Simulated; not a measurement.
## LaSi3Rh (I4mm): vibrational entropy S against temperature, fitted and tested on a withheld row

System: LaSi3Rh (I4mm), 1 La, 3 Si and 1 Rh in the cell. Cell as run: a = 5.743, b = 5.743, c = 5.743 Å, angles 136.7, 136.7, 62.9°, 5 atoms. From the study “Lattice dynamics of LaSi3Rh (I4mm)”.

Method: DFT PBEsol, scalar-relativistic, plane waves, PAW; PAW set soft_1. Settings shared by all rows: cutoff 420 eV, 12×12×12 k-mesh, 4×4×4 q-mesh, Methfessel-Paxton occupations, smearing width 0.2 eV, PAW set soft 1. The program's warnings: phonon interpolation lacks quadrupole term. Spin-orbit coupling is left out, which can matter for the heavy elements here. These are harmonic frequencies at zero temperature: anharmonic shifts, linewidths and thermal expansion are left out.

Harmonic thermodynamic functions per atom, from the density of states. Interpolated from a 4×4×4 q mesh.

The table, with one value held back:

```tsv
temperature (K)	vibrational entropy S (J/mol-atom/K)
0	0.00
50	1.94
100	7.79
200	19.18
300	27.82
400	34.43
500	?
600	44.12
700	47.88
800	51.15
900	54.05
1000	56.64
```

Choose a law, fit it, and give the withheld vibrational entropy S (temperature = 500 K).

**Law.** At high temperature the harmonic entropy is S = 3R [ln(T/θ₀) + 1] + b/T², with kθ₀ the geometric mean of ħω, so S − 3R ln T is a straight line in 1/T² (3R = 24.943 J/(mol K), T in K). Only rows from 300 K up are used. In symbols, S − 3R ln T = c0 + c1 (10⁴/T²), with vibrational entropy S in J/mol-atom/K.

**Fit.** Least squares on 7 rows: the means are 0.0371096 for 10⁴/T² and -115.33 for S − 3R ln T; the sums about the means are Sxx = 0.00829651 and Sxy = 0.0990905. So c1 = Sxy/Sxx = 11.9436 and c0 = -115.33 − c1 × 0.0371096 = -115.773.

```tsv
temperature (K)	10⁴/T²	S − 3R ln T	computed	fit	computed − fit
300	0.11111	-114.4517	27.82	27.826	-0.006
400	0.0625	-115.0175	34.43	34.421	0.009
600	0.027778	-115.4412	44.12	44.120	0.000
700	0.020408	-115.5262	47.88	47.877	0.003
800	0.015625	-115.5869	51.15	51.151	-0.001
900	0.012346	-115.6249	54.05	54.049	0.001
1000	0.01	-115.6629	56.64	56.649	-0.009
```

The intercept is 3R (1 − ln θ₀), so θ₀ = exp(1 − c0/3R) = 282 K, or 196 cm⁻¹.

**Prediction.** At temperature = 500 K, 10⁴/T² = 0.04, the fit gives S − 3R ln T = -115.2953, so the law predicts 39.718 J/mol-atom/K. The computed value is 39.72 J/mol-atom/K, within one unit of its last digit of the prediction. The row lies between fitted rows, so this is an interpolation.

Measured cost: 31 s on 1 × NVIDIA GB200 (shared by up to 2 runs) with 16 threads of Arm Neoverse V2, shared host (DFPT phonons, PBEsol, LaSi3Rh, 5 atoms, k-mesh 12×12×12, cutoff 420 eV, q-mesh 4×4×4).

[Logs are printed without paths, hosts, clocks, repeated set-up lines and the standing remarks that a program may print on its own settings, such as how far it seeks lower states.]

[Hosts, paths, dates, database ids (printed as entryN), source tags and the programs' standing remarks are cut or masked in the printed files.]
